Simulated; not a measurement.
**LaCrAsO: how far a computed U hangs on its recipe**

Aim: a Hubbard U for Cr in LaCrAsO from linear response, and how it converges.

Calculated with an electronic-structure code; functionals named at each step; plane waves, collinear spin, no spin–orbit coupling.

This is a report of a sequence of runs, with most program output left out.

In doubt: warnings of the run leave room for a lower electronic state (in some of the runs), so energies may not be the lowest and differences between runs may mislead.

### 1. Set-up

The structure is tetragonal, space group P4/nmm (No. 129). The conventional cell has a = 4.041 Å, b = 4.041 Å, c = 8.986 Å, α = 90.00°, β = 90.00°, γ = 90.00°. Nearest to La lie 4 O at 2.36 Å. Nearest to Cr lie 4 As at 2.49 Å. Nearest to As lie 4 Cr at 2.49 Å. Nearest to O lie 4 La at 2.36 Å. Farther neighbours and most contacts between anions are not listed.

### 2. Choosing the state

The response depends on the magnetic state, so a state is chosen first.

2 starts were run under PBE; the lowest per atom is taken, and its run is shown. Energies are taken at zero occupation width.

Contents of input.yaml:

```yaml
crystal:
  lattice:
    - [4.0412, 0.0, 0.0]
    - [0.0, 4.0412, 0.0]
    - [0.0, 0.0, 8.9863]
  atoms:
    - { symbol: La, position: [0.5, 0.0, 0.1365] }
    - { symbol: La, position: [0.0, 0.5, 0.8635] }
    - { symbol: Cr, position: [0.0, 0.0, 0.5], spin: 2.5 }
    - { symbol: Cr, position: [0.5, 0.5, 0.5], spin: -2.5 }
    - { symbol: As, position: [0.5, 0.0, 0.6625] }
    - { symbol: As, position: [0.0, 0.5, 0.3375] }
    - { symbol: O, position: [0.0, 0.0, 0.0] }
    - { symbol: O, position: [0.5, 0.5, 0.0] }
magnetization:
  spin_polarized: true
kpoints:
  mp_grid: { grid: [8, 8, 4] }
hamiltonian:
  xc: pbe
scf:
  occupations: { method: fermi_dirac, width: 0.09 }
output:
  eigenvalues: true
  write_density: true
  write_potential: true
  elf: true
  volumetric_format: npy
```

The run is started by

```
$ dft run input.yaml --threads 4 --pin off --max-ram 14336MiB --backend cpu --events-out ev --progress --plain --runs-dir out
```

It took 51 s on 4 threads of Arm Neoverse V1, shared host; peak memory 0.91 GiB; 3.2 min of CPU time.

```tsv
start	atoms	final state	energy (meV an atom)
parallel ++	8	ferromagnetic	30.8
compensated +−	8	antiferromagnetic	0.0
```

Spin moment in the sphere by atom:

```tsv
atom	spin moment in the sphere (μB)
La1	0.00
La2	0.00
Cr3	2.42
Cr4	-2.42
As5	0.00
As6	0.00
O7	-0.01
O8	0.01
```

Spin density of the compensated +− start:

Spin density in the ac plane at fractional y = 0.000, with atoms of La and Cr and As and O within 0.2 Å of it.

Ten even steps from '0' (0.0 e/Å³) to '9' (3.3 e/Å³), each cell a mean:
```
00000000000000
00000000000000
00000000000000
00000000000000
00000000000000
00000000000000
00000000000000
00000000000000
00000000000000
10000000000000
42000000000013
96100000000037
74100000000025
21000000000001
00000000000000
00000000000000
00000000000000
00000000000000
00000000000000
00000000000000
00000000000000
00000000000000
00000000000000
00000000000000
```
Columns run along a (4.0 Å), rows up along c (9.0 Å). Atoms in or near the plane, at fractional coordinates: La at (0.50, 0.14), Cr at (0.00, 0.50), As at (0.50, 0.66), O at (0.00, 0.00).

### 3. PBE

A run without U, to see what the plain functional makes of this start.

Contents of input.yaml:

```yaml
crystal:
  lattice:
    - [4.0412, 0.0, 0.0]
    - [0.0, 4.0412, 0.0]
    - [0.0, 0.0, 8.9863]
  atoms:
    - { symbol: La, position: [0.5, 0.0, 0.1365] }
    - { symbol: La, position: [0.0, 0.5, 0.8635] }
    - { symbol: Cr, position: [0.0, 0.0, 0.5], spin: 2.7 }
    - { symbol: Cr, position: [0.5, 0.5, 0.5], spin: -2.7 }
    - { symbol: As, position: [0.5, 0.0, 0.6625] }
    - { symbol: As, position: [0.0, 0.5, 0.3375] }
    - { symbol: O, position: [0.0, 0.0, 0.0] }
    - { symbol: O, position: [0.5, 0.5, 0.0] }
magnetization:
  spin_polarized: true
kpoints:
  mp_grid: { grid: [8, 8, 4] }
hamiltonian:
  xc: pbe
scf:
  occupations: { method: fermi_dirac, width: 0.1 }
output:
  eigenvalues: true
```

It took 45 s on 4 threads; peak memory 0.88 GiB; 2.9 min of CPU time.

Read from the output:

```yaml
magnetization: 0 μB
final_state: antiferromagnetic
largest_moment: 2.423 μB
```

### 4. PBE, one cell

The cheapest recipe shifts the site in the one cell.

Edit input.yaml of step 3 so:

```diff
@@ -17,5 +17,8 @@
 kpoints:
-  mp_grid: { grid: [8, 8, 4] }
+  mp_grid: { grid: [7, 7, 3] }
 hamiltonian:
   xc: pbe
+  hubbard:
+    sites: [{ species: Cr, l: d, u_eff: linear-response }]
+    projectors: ortho-atomic
 scf:
```

It took 1.7 min on 4 threads; peak memory 0.8 GiB.

Site by site:

```tsv
site	electrons	χ₀ (1/eV)	χ (1/eV)	U (eV)
Cr3	5.101	-0.9427	-0.1999	3.89
Cr4	5.101	-0.9427	-0.1999	3.89
```

For Cr3 the on-site elements alone give 1/χ₀ − 1/χ = 3.94 eV, the inverses of the full matrices 3.68 eV, and the program reports 3.89 eV, after an interpolation towards a dense mesh that it makes on unshifted meshes and on single cells of several shells. The state, moments and gap printed next belong to the closing SCF at this U.

Numbers from this step:

```
magnetization  : 0 μB
final state    : antiferromagnetic
largest moment : 3.514 μB
```

U on Cr is 3.89 eV. All images of the site are shifted together here, so the value is not converged.

### 5. PBE, q-mesh 2×2×1

A mesh of wavevectors stands for a supercell in which the shifted site is farther from its images.

Edit input.yaml of step 4 so:

```diff
@@ -17,3 +17,3 @@
 kpoints:
-  mp_grid: { grid: [7, 7, 3] }
+  mp_grid: { grid: [8, 8, 3] }
 hamiltonian:
@@ -23,2 +23,3 @@
     projectors: ortho-atomic
+    lr: { qmesh: [2, 2, 1] }
 scf:
```

Wall time 5 min (4 threads); peak memory 2.1 GiB.

Site by site:

```tsv
site	electrons	χ₀ (1/eV)	χ (1/eV)	U (eV)
Cr3	5.101	-1.355	-0.2080	4.04
Cr4	5.101	-1.355	-0.2080	4.04
```

For Cr3 the on-site elements alone give 1/χ₀ − 1/χ = 4.07 eV, the inverses of the full matrices 3.98 eV, and the program reports 4.04 eV, after an interpolation towards a dense mesh that it makes on unshifted meshes and on single cells of several shells. The state, moments and gap printed next belong to the closing SCF at this U.

Numbers from this step:

| Property | Result |
| --- | --- |
| magnetization | 0 μB |
| final state | antiferromagnetic |
| largest moment | 3.534 μB |

U on Cr is 4.04 eV here against 3.89 eV (+4 %) in the run that differs in the way the response is sampled and in its k-mesh (PBE, one cell), at 3.0 times its CPU time.

### 6. PBE, shifted q-mesh 2×2×1

A mesh of wavevectors stands for a supercell in which the shifted site is farther from its images; shifted off q = 0, it leaves out the wavevector at which all images move together.

Edit input.yaml of step 5 so:

```diff
@@ -17,3 +17,3 @@
 kpoints:
-  mp_grid: { grid: [8, 8, 3] }
+  mp_grid: { grid: [8, 8, 4] }
 hamiltonian:
@@ -23,3 +23,3 @@
     projectors: ortho-atomic
-    lr: { qmesh: [2, 2, 1] }
+    lr: { qmesh: [2, 2, 1], qmesh_shift: [0.5, 0.5, 0.5] }
 scf:
```

Wall time 5.9 min (4 threads); peak memory 3.6 GiB.

Site by site:

```tsv
site	electrons	χ₀ (1/eV)	χ (1/eV)	U (eV)
Cr3	5.101	-1.506	-0.2058	4.21
Cr4	5.101	-1.506	-0.2058	4.21
```

For Cr3 the on-site elements alone give 1/χ₀ − 1/χ = 4.20 eV, the inverses of the full matrices 4.21 eV, and the program reports 4.21 eV. The state, moments and gap printed next belong to the closing SCF at this U.

This step gave:

| Property | Result |
| --- | --- |
| magnetization | 0 μB |
| final state | antiferromagnetic |
| largest moment | 3.553 μB |

U on Cr is 4.21 eV here against 4.04 eV (+4 %) in the run that differs in the way the response is sampled and in its k-mesh (PBE, q-mesh 2×2×1), at 1.2 times its CPU time. Only one of the two values carries the program's interpolation, which is part of the difference.

### 7. PBE, one cell, self-consistent

The one-shot value comes from a state without U, which may be far from the corrected one. Cycling feeds each U back until it stands.

Edit input.yaml of step 6 so:

```diff
@@ -17,3 +17,3 @@
 kpoints:
-  mp_grid: { grid: [8, 8, 4] }
+  mp_grid: { grid: [7, 7, 3] }
 hamiltonian:
@@ -21,5 +21,5 @@
   hubbard:
-    sites: [{ species: Cr, l: d, u_eff: linear-response }]
+    sites: [{ species: Cr, l: d, u_eff: self-consistent }]
     projectors: ortho-atomic
-    lr: { qmesh: [2, 2, 1], qmesh_shift: [0.5, 0.5, 0.5] }
+    lr: { max_cycles: 12 }
 scf:
```

The job ended after 5.7 min (4 threads; peak memory 0.8 GiB; 22 min of CPU time).

U by cycle:

```tsv
cycle	U put in (eV)	largest change (eV)
1	0	3.9
2	3.89	0.64
3	4.53	0.12
4	4.64	0.021
5	4.66	0.0039
```

Site by site:

```tsv
site	electrons	χ₀ (1/eV)	χ (1/eV)	U (eV)
Cr3	4.944	-0.2717	-0.1194	4.67
Cr4	4.944	-0.2717	-0.1194	4.67
```

For Cr3 the on-site elements alone give 1/χ₀ − 1/χ = 4.69 eV, the inverses of the full matrices 4.58 eV, and the program reports 4.67 eV, after an interpolation towards a dense mesh that it makes on unshifted meshes and on single cells of several shells. The state, moments and gap printed next belong to the closing SCF at this U.

Numbers from this step:

- magnetization: 0 μB
- final state: antiferromagnetic
- largest moment: 3.601 μB

U on Cr is 4.67 eV here against 3.89 eV (+20 %) in the run that differs in self-consistency alone (PBE, one cell), at 3.4 times its CPU time. Both come from one cell, whose images are shifted too.

### 8. PBE, q-mesh 2×2×1, atomic projectors

The orbitals on which electrons are counted define U, so another set of projectors gives another number.

Edit input.yaml of step 7 so:

```diff
@@ -17,3 +17,3 @@
 kpoints:
-  mp_grid: { grid: [7, 7, 3] }
+  mp_grid: { grid: [8, 8, 3] }
 hamiltonian:
@@ -21,5 +21,5 @@
   hubbard:
-    sites: [{ species: Cr, l: d, u_eff: self-consistent }]
-    projectors: ortho-atomic
-    lr: { max_cycles: 12 }
+    sites: [{ species: Cr, l: d, u_eff: linear-response }]
+    projectors: atomic
+    lr: { qmesh: [2, 2, 1] }
 scf:
```

It took 5.1 min on 4 threads; peak memory 2.1 GiB; 20 min of CPU time.

Site by site:

```tsv
site	electrons	χ₀ (1/eV)	χ (1/eV)	U (eV)
Cr3	5.958	-1.205	-0.3105	2.35
Cr4	5.958	-1.205	-0.3105	2.35
```

For Cr3 the on-site elements alone give 1/χ₀ − 1/χ = 2.39 eV, the inverses of the full matrices 2.30 eV, and the program reports 2.35 eV, after an interpolation towards a dense mesh that it makes on unshifted meshes and on single cells of several shells. The state, moments and gap printed next belong to the closing SCF at this U.

This step gave:

- magnetization: 0 μB
- final state: antiferromagnetic
- largest moment: 3.185 μB

U on Cr is 2.35 eV here against 4.04 eV (-42 %) in the run that differs in the projectors alone (PBE, q-mesh 2×2×1), at 1.0 times its CPU time.

### 9. PBE, q-mesh 2×2×1, JTH files, double counting around the mean field

A mesh of wavevectors stands for a supercell in which the shifted site is farther from its images. Changed on purpose: JTH files, double counting around the mean field.

Edit input.yaml of step 8 so:

```diff
@@ -22,4 +22,6 @@
     sites: [{ species: Cr, l: d, u_eff: linear-response }]
-    projectors: atomic
+    double_counting: amf
+    projectors: ortho-atomic
     lr: { qmesh: [2, 2, 1] }
+  pseudopotentials: { kind: paw, source: jth }
 scf:
```

Run time: 0.03 s. Hardware: 4 threads; peak memory 0.031 GiB.

The input was rejected at the start.

The program's message: “Error: hamiltonian.hubbard.sites[].u_eff / hamiltonian.hubbard.v[].v: linear-response|self-consistent with hamiltonian.hubbard.double_counting: amf — the linear-response U (Cococcioni & de Gironcoli 2 …”

### 10. PBE, q-mesh 2×2×1, self-consistent

Edit input.yaml of step 9 so:

```diff
@@ -21,7 +21,5 @@
   hubbard:
-    sites: [{ species: Cr, l: d, u_eff: linear-response }]
-    double_counting: amf
+    sites: [{ species: Cr, l: d, u_eff: self-consistent }]
     projectors: ortho-atomic
-    lr: { qmesh: [2, 2, 1] }
-  pseudopotentials: { kind: paw, source: jth }
+    lr: { qmesh: [2, 2, 1], max_cycles: 10 }
 scf:
```

The job ended after 20 min (4 threads; peak memory 2.3 GiB; 79 min of CPU time).

U by cycle:

```tsv
cycle	U put in (eV)	largest change (eV)
1	0	4.0
2	4.04	0.81
3	4.85	0.16
4	5.01	0.033
5	5.05	0.0068
```

The response of each shell:

```tsv
site	electrons	χ₀ (1/eV)	χ (1/eV)	U (eV)
Cr3	4.942	-0.3054	-0.1198	5.05
Cr4	4.942	-0.3054	-0.1198	5.05
```

For Cr3 the on-site elements alone give 1/χ₀ − 1/χ = 5.07 eV, the inverses of the full matrices 5.01 eV, and the program reports 5.05 eV, after an interpolation towards a dense mesh that it makes on unshifted meshes and on single cells of several shells. The state, moments and gap printed next belong to the closing SCF at this U.

Read from the output:

```
magnetization  : 0 μB
final state    : antiferromagnetic
largest moment : 3.638 μB
```

U on Cr is 5.05 eV here against 4.04 eV (+25 %) in the run that differs in self-consistency alone (PBE, q-mesh 2×2×1), at 4.0 times its CPU time.

### 11. Side by side

```tsv
run	k-mesh	state of the response	U(Cr) (eV)	largest moment at that U (μB)	CPU time
PBE	8×8×4	-	0	2.42	2.9 min
PBE, one cell	7×7×3	chosen order	3.89	3.51	6.6 min
PBE, q-mesh 2×2×1	8×8×3	chosen order	4.04	3.53	20 min
PBE, shifted q-mesh 2×2×1	8×8×4	chosen order	4.21	3.55	23 min
PBE, one cell, self-consistent	7×7×3	chosen order	4.67	3.60	22 min
PBE, q-mesh 2×2×1, atomic projectors	8×8×3	chosen order	2.35	3.19	20 min
PBE, q-mesh 2×2×1, self-consistent	8×8×3	chosen order	5.05	3.64	79 min
```

### 12. Outcome

* U(Cr), one-shot value on the finest mesh: 4.21 eV
* U(Cr), self-consistent (q-mesh 2×2×1): 5.05 eV
* range of U(Cr) over these recipes: 2.35 to 5.05 eV

Linear response puts U for Cr in LaCrAsO at 4.2 eV (PBE, shifted q-mesh 2×2×1), and the recipes tried spread from 2.4 to 5.1 eV. The cheapest one-shot value (PBE, one cell) is 3.89 eV and that on the finest mesh (PBE, shifted q-mesh 2×2×1) 4.21 eV, -8 % apart, at 3.6 times the CPU time. Iterating U to self-consistency took 5 cycles and ends at 5.05 eV, against 4.04 eV in one shot on the same sampling. The magnetic states on which the responses were measured: chosen order; 2 starts finished among the 2 run to choose the order.

1 further run of the session is left out of this account and of its counts and ranges: runs hit by known faults of a program or its files, repeats, responses too ill-conditioned to give a U, cells squeezed past sense, harmless faults, or fits whose shells could not be counted again from the structure.

[Logs and program files are shortened in this print: banners, set-up blocks, solver, clock and traceback lines can be left out without a mark of their own.]

[Logs are printed without paths, hosts, clocks, repeated set-up lines and the standing remarks that a program may print on its own settings, such as how far it seeks lower states.]

[Hosts, paths, dates, database ids (printed as entryN), source tags and the programs' standing remarks are cut or masked in the printed files.]

[Where a cell is said to come from a database of computed structures, the database is the Materials Project.]
